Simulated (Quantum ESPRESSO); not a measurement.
# Band extrema and thermoelectric coefficients of CsPbCl3

Wanted: the gap, valleys, effective masses and constant-relaxation-time transport of CsPbCl3.

Program: Quantum ESPRESSO 7.5. Level of theory: DFT PBEsol, scalar-relativistic, plane waves, PseudoDojo norm-conserving pseudopotentials. Results are calculated unless marked as measured.

## (1) The starting structure

Symmetry: Pm-3m, No. 221, cubic system. Conventional cell: a = 5.605 Å, b = 5.605 Å, c = 5.605 Å, α = 90.00°, β = 90.00°, γ = 90.00°. Nearest to Cs lie 12 Cl at 3.96 Å. Pb has 6 Cl at 2.80 Å nearest. Cl has 2 Pb at 2.80 Å and 4 Cs at 3.96 Å nearest. Farther neighbours and most contacts between anions are not listed.

## (2) A first look on a coarse mesh

A cheap first run: it tells metal from semiconductor and sets the mesh and the occupations of what follows.

The input, probe.in:

```
&CONTROL
  calculation = 'scf'
  prefix      = 'x'
  outdir      = './tmp'
  pseudo_dir  = './pseudo'
  tprnfor     = .true.
  tstress     = .true.
  verbosity   = 'high'
/
&SYSTEM
  ibrav       = 0
  nat         = 5
  ntyp        = 3
  ecutwfc     = 62.0
  occupations = 'smearing'
  smearing    = 'gaussian'
  degauss     = 0.01
/
&ELECTRONS
  conv_thr         = 1.0d-07
  mixing_beta      = 0.7
  electron_maxstep = 100
/
ATOMIC_SPECIES
 Cs    132.9055  Cs.upf
 Pb    207.2000  Pb.upf
 Cl     35.4500  Cl.upf
CELL_PARAMETERS angstrom
     5.605000000    0.000000000    0.000000000
     0.000000000    5.605000000    0.000000000
     0.000000000    0.000000000    5.605000000
ATOMIC_POSITIONS crystal
 Cs     0.000000000   0.000000000   0.000000000
 Pb     0.500000000   0.500000000   0.500000000
 Cl     0.500000000   0.500000000   0.000000000
 Cl     0.000000000   0.500000000   0.500000000
 Cl     0.500000000   0.000000000   0.500000000
K_POINTS automatic
 4 4 4 0 0 0
```

The run is started by

```bash
> OMP_NUM_THREADS=1 mpirun -n 4 pw.x -nk 4 -in probe.in > probe.out
```

The log of the run:

```text
Program PWSCF v.7.5

     This program is part of the open-source Quantum ESPRESSO suite
     for quantum simulation of materials; please cite
         "P. Giannozzi et al., J. Phys.:Condens. Matter 21 395502 (2009);
         "P. Giannozzi et al., J. Phys.:Condens. Matter 29 465901 (2017);
         "P. Giannozzi et al., J. Chem. Phys. 152 154105 (2020);
     in publications or presentations arising from this work. More details at

     Message from routine setup:
     using ibrav=0 with symmetry is DISCOURAGED, use correct ibrav instead

     G-vector sticks info
     --------------------
     sticks:   dense  smooth     PW     G-vecs:    dense   smooth      PW
     Sum        2217    2217    621                78229    78229   11753

     Using Slab Decomposition

     bravais-lattice index     =            0
     lattice parameter (alat)  =      10.5919  a.u.
     unit-cell volume          =    1188.2928 (a.u.)^3
     number of atoms/cell      =            5
     number of atomic types    =            3
     number of electrons       =        44.00
     number of Kohn-Sham states=           26
     kinetic-energy cutoff     =      62.0000  Ry
     charge density cutoff     =     248.0000  Ry
     scf convergence threshold =      1.0E-07
     mixing beta               =       0.7000
     number of iterations used =            8  plain     mixing
     Exchange-correlation= PBESOL
                           (   1   4  10   8   0   0   0)

     celldm(1)=  10.591915  celldm(2)=   0.000000  celldm(3)=   0.000000
     celldm(4)=   0.000000  celldm(5)=   0.000000  celldm(6)=   0.000000

     crystal axes: (cart. coord. in units of alat)
               a(1) = (   1.000000   0.000000   0.000000 )
               a(2) = (   0.000000   1.000000   0.000000 )
               a(3) = (   0.000000   0.000000   1.000000 )

     reciprocal axes: (cart. coord. in units 2 pi/alat)
               b(1) = (  1.000000  0.000000  0.000000 )
               b(2) = (  0.000000  1.000000  0.000000 )
               b(3) = (  0.000000  0.000000  1.000000 )

     PseudoPot. # 1 for Cs read from file:
     ./pseudo/Cs.upf
     Pseudo is Norm-conserving + core correction, Zval =  9.0
     Using radial grid of 2384 points,  8 beta functions with:
                l(1) =   0
                l(2) =   0
                l(3) =   1
                l(4) =   1
                l(5) =   2
                l(6) =   2
                l(7) =   3
                l(8) =   3

     PseudoPot. # 2 for Pb read from file:
     ./pseudo/Pb.upf
     Pseudo is Norm-conserving + core correction, Zval = 14.0
     Using radial grid of 1678 points,  6 beta functions with:
                l(1) =   0
                l(2) =   0
                l(3) =   1
                l(4) =   1
                l(5) =   2
                l(6) =   2

     PseudoPot. # 3 for Cl read from file:
     ./pseudo/Cl.upf
     Pseudo is Norm-conserving + core correction, Zval =  7.0
     Using radial grid of 1028 points,  6 beta functions with:
                l(1) =   0
                l(2) =   0
                l(3) =   1
                l(4) =   1
                l(5) =   2
                l(6) =   2

     atomic species   valence    mass     pseudopotential
     Cs                9.00   132.90550     Cs( 1.00)
     Pb               14.00   207.20000     Pb( 1.00)
     Cl                7.00    35.45000     Cl( 1.00)

     48 Sym. Ops., with inversion, found

                                    s                        frac. trans.

      isym =  1     identity

 cryst.   s( 1) = (     1          0          0      )
                  (     0          1          0      )
                  (     0          0          1      )

 cart.    s( 1) = (  1.0000000  0.0000000  0.0000000 )
                  (  0.0000000  1.0000000  0.0000000 )
                  (  0.0000000  0.0000000  1.0000000 )

      isym =  2     180 deg rotation - cart. axis [0,0,1]

 cryst.   s( 2) = (    -1          0          0      )
                  (     0         -1          0      )
                  (     0          0          1      )

 cart.    s( 2) = ( -1.0000000  0.0000000  0.0000000 )
                  (  0.0000000 -1.0000000  0.0000000 )
                  (  0.0000000  0.0000000  1.0000000 )

      isym =  3     180 deg rotation - cart. axis [0,1,0]

 cryst.   s( 3) = (    -1          0          0      )
                  (     0          1          0      )
                  (     0          0         -1      )

 cart.    s( 3) = ( -1.0000000  0.0000000  0.0000000 )
                  (  0.0000000  1.0000000  0.0000000 )
                  (  0.0000000  0.0000000 -1.0000000 )

      isym =  4     180 deg rotation - cart. axis [1,0,0]

 cryst.   s( 4) = (     1          0          0      )
                  (     0         -1          0      )
                  (     0          0         -1      )

 cart.    s( 4) = (  1.0000000  0.0000000  0.0000000 )
                  (  0.0000000 -1.0000000  0.0000000 )
                  (  0.0000000  0.0000000 -1.0000000 )

      isym =  5     180 deg rotation - cart. axis [1,1,0]

 cryst.   s( 5) = (     0          1          0      )
[...]
cart.    s( 5) = (  0.0000000  1.0000000  0.0000000 )
[...]
isym =  6     180 deg rotation - cart. axis [1,-1,0]

 cryst.   s( 6) = (     0         -1          0      )
[...]
cart.    s( 6) = (  0.0000000 -1.0000000  0.0000000 )
[...]
isym =  7      90 deg rotation - cart. axis [0,0,-1]

 cryst.   s( 7) = (     0         -1          0      )
[...]
cart.    s( 7) = (  0.0000000  1.0000000  0.0000000 )
[...]
isym =  8      90 deg rotation - cart. axis [0,0,1]

 cryst.   s( 8) = (     0          1          0      )
[...]
cart.    s( 8) = (  0.0000000 -1.0000000  0.0000000 )
[...]
isym =  9     180 deg rotation - cart. axis [1,0,1]

 cryst.   s( 9) = (     0          0          1      )
[...]
cart.    s( 9) = (  0.0000000  0.0000000  1.0000000 )
[...]
isym = 10     180 deg rotation - cart. axis [-1,0,1]

 cryst.   s(10) = (     0          0         -1      )
[...]
cart.    s(10) = (  0.0000000  0.0000000 -1.0000000 )
[...]
isym = 11      90 deg rotation - cart. axis [0,1,0]

 cryst.   s(11) = (     0          0         -1      )
[...]
cart.    s(11) = (  0.0000000  0.0000000  1.0000000 )
[...]
1.0000   1.0000   1.0000   1.0000   1.0000   1.0000   1.0000   1.0000
     1.0000   1.0000   1.0000   1.0000   1.0000   1.0000   0.0000   0.0000
     0.0000   0.0000

          k = 0.0000 0.0000-0.5000 (  9794 PWs)   bands (ev):

   -17.2393 -12.6686 -12.5619 -12.4176 -12.4176 -12.4160 -10.7670 -10.5999
   -10.1370  -4.0013  -3.9946  -3.9946  -3.5626  -0.5376  -0.5376   0.8867
     1.3583   1.3731   1.3731   1.4738   1.4738   2.4081   7.0124   8.6981
     9.3490   9.3490

     occupation numbers
     1.0000   1.0000   1.0000   1.0000   1.0000   1.0000   1.0000   1.0000
[...]
0.0000   0.0000

          k = 0.0000 0.2500 0.2500 (  9769 PWs)   bands (ev):

[...]
8.6305   9.0822

     occupation numbers
[...]
0.0000   0.0000

          k = 0.0000 0.2500-0.5000 (  9812 PWs)   bands (ev):

[...]
9.1208   9.1717

     occupation numbers
[...]
0.0000   0.0000

          k = 0.0000-0.5000-0.5000 (  9748 PWs)   bands (ev):

[...]
8.9352   9.7916

     occupation numbers
[...]
0.0000   0.0000

          k = 0.2500 0.2500 0.2500 (  9825 PWs)   bands (ev):

[...]
7.9817   8.8833

     occupation numbers
[...]
0.0000   0.0000

          k = 0.2500 0.2500-0.5000 (  9786 PWs)   bands (ev):

[...]
7.8275   9.2180

     occupation numbers
[...]
0.0000   0.0000

          k = 0.2500-0.5000-0.5000 (  9780 PWs)   bands (ev):

[...]
7.4914   9.4564

     occupation numbers
[...]
1.0000   1.0000   1.0000   1.0000   1.0000   1.0000   1.0000   1.0000
     1.0000   1.0000   1.0000   1.0000   1.0000   1.0000   0.0000   0.0000
     0.0000   0.0000

          k =-0.5000-0.5000-0.5000 (  9808 PWs)   bands (ev):

   -17.2359 -12.4878 -12.4878 -12.4192 -12.4192 -12.4192 -10.5966 -10.5966
   -10.5966  -5.0322  -4.0731  -4.0731  -4.0731   0.8944   0.8944   0.8944
     1.3534   1.3534   1.9121   1.9121   1.9121   4.0960   5.8985   5.8985
     5.8985   9.0904

     occupation numbers
     1.0000   1.0000   1.0000   1.0000   1.0000   1.0000   1.0000   1.0000
     1.0000   1.0000   1.0000   1.0000   1.0000   1.0000   1.0000   1.0000
     1.0000   1.0000   1.0000   1.0000   1.0000   1.0000   0.0000   0.0000
     0.0000   0.0000

     the Fermi energy is     5.1083 ev

!    total energy              =    -285.97782278 Ry
     estimated scf accuracy    <          4.0E-09 Ry
     smearing contrib. (-TS)   =      -0.00000000 Ry
     internal energy E=F+TS    =    -285.97782278 Ry

     The total energy is F=E-TS. E is the sum of the following terms:
     one-electron contribution =    -100.46300754 Ry
     hartree contribution      =      69.43539404 Ry
     xc contribution           =     -80.00878719 Ry
     ewald contribution        =    -174.94142210 Ry

     convergence has been achieved in   7 iterations

     Forces acting on atoms (cartesian axes, Ry/au):

     atom    1 type  1   force =     0.00000000    0.00000000    0.00000000
     atom    2 type  2   force =     0.00000000    0.00000000    0.00000000
     atom    3 type  3   force =     0.00000000    0.00000000    0.00000000
     atom    4 type  3   force =     0.00000000    0.00000000    0.00000000
     atom    5 type  3   force =     0.00000000    0.00000000    0.00000000
     The non-local contrib.  to forces
     atom    1 type  1   force =     0.00000000    0.00000000    0.00000000
     atom    2 type  2   force =     0.00000000    0.00000000    0.00000000
     atom    3 type  3   force =     0.00000000    0.00000000    0.00000000
     atom    4 type  3   force =     0.00000000    0.00000000    0.00000000
     atom    5 type  3   force =     0.00000000    0.00000000    0.00000000
     The ionic contribution  to forces
     atom    1 type  1   force =    -0.00000000   -0.00000000   -0.00000000
     atom    2 type  2   force =     0.00000000    0.00000000    0.00000000
     atom    3 type  3   force =     0.00000000    0.00000000   -0.00000000
     atom    4 type  3   force =    -0.00000000    0.00000000    0.00000000
     atom    5 type  3   force =     0.00000000   -0.00000000    0.00000000
     The local contribution  to forces
     atom    1 type  1   force =    -0.00000000    0.00000000    0.00000000
[...]
The core correction contribution to forces
[...]
The Hubbard contrib.    to forces
[...]
atom    3 type  3   force =     0.00000000    0.00000000    0.00000000
     atom    4 type  3   force =     0.00000000    0.00000000    0.00000000
     atom    5 type  3   force =     0.00000000    0.00000000    0.00000000
     The SCF correction term to forces
     atom    1 type  1   force =    -0.00000000    0.00000000   -0.00000000
     atom    2 type  2   force =    -0.00000000    0.00000000   -0.00000000
     atom    3 type  3   force =    -0.00000000   -0.00000000    0.00000000
     atom    4 type  3   force =    -0.00000000    0.00000000    0.00000000
     atom    5 type  3   force =    -0.00000000    0.00000000    0.00000000

     Total force =     0.000000     Total SCF correction =     0.000000

     Computing stress (Cartesian axis) and pressure

          total   stress  (Ry/bohr**3)                   (kbar)     P=        2.97
   0.00002019   0.00000000   0.00000000            2.97        0.00        0.00
   0.00000000   0.00002019   0.00000000            0.00        2.97        0.00
   0.00000000   0.00000000   0.00002019            0.00        0.00        2.97

     kinetic stress (kbar)   9315.28      0.00      0.00
                                0.00   9315.28      0.00
                                0.00      0.00   9315.28

     local   stress (kbar)  -3436.55      0.00     -0.00
                                0.00  -3436.55      0.00
                               -0.00      0.00  -3436.55

     nonloc. stress (kbar)    688.16      0.00      0.00
                                0.00    688.16      0.00
                                0.00      0.00    688.16

     hartree stress (kbar)   2865.26     -0.00      0.00
                               -0.00   2865.26     -0.00
                                0.00     -0.00   2865.26

     exc-cor stress (kbar)   2983.24      0.00      0.00
                                0.00   2983.24      0.00
                                0.00      0.00   2983.24

     corecor stress (kbar)  -5193.44     -0.00      0.00
                               -0.00  -5193.44      0.00
                                0.00      0.00  -5193.44

     ewald   stress (kbar)  -7218.98      0.00      0.00
                                0.00  -7218.98      0.00
                                0.00      0.00  -7218.98

     hubbard stress (kbar)      0.00      0.00      0.00
                                0.00      0.00      0.00
                                0.00      0.00      0.00

     DFT-D   stress (kbar)      0.00      0.00      0.00
[...]
XDM     stress (kbar)      0.00      0.00      0.00
[...]
dft-nl  stress (kbar)      0.00      0.00      0.00
                                0.00      0.00      0.00
                                0.00      0.00      0.00

     TS-vdW  stress (kbar)      0.00      0.00      0.00
                                0.00      0.00      0.00
                                0.00      0.00      0.00

     MDB     stress (kbar)      0.00      0.00      0.00
                                0.00      0.00      0.00
                                0.00      0.00      0.00

     3D-RISM stress (kbar)      0.00      0.00      0.00
                                0.00      0.00      0.00
                                0.00      0.00      0.00

     Writing all to output data dir ./tmp/x.save/ :
     XML data file, charge density, pseudopotentials, collected wavefunctions

   JOB DONE.
```

Elapsed: 13 s, on 4 MPI ranks of Arm Neoverse V2, shared host; peak memory 0.13 GiB; 51 s of CPU time.

Numbers from this step:

```
free energy                  : -3890.9265 eV
energy per atom              : -778.1853 eV
volume per atom              : 35.22 Å³
pressure                     : 0.2970 GPa
gap on the ground-state mesh : 1.803 eV
```

The cell starts near rest (0.3 GPa), and the mesh shows a gap of 1.80 eV.

[end of part 1 of 5]

[Launcher and loader lines and one remark on files are left out of these logs.]

[Logs are printed without paths, hosts, clocks, repeated set-up lines and the standing remarks that a program may print on its own settings, such as how far it seeks lower states.]

[Hosts, paths, dates, database ids (printed as entryN), source tags and the programs' standing remarks are cut or masked in the printed files.]
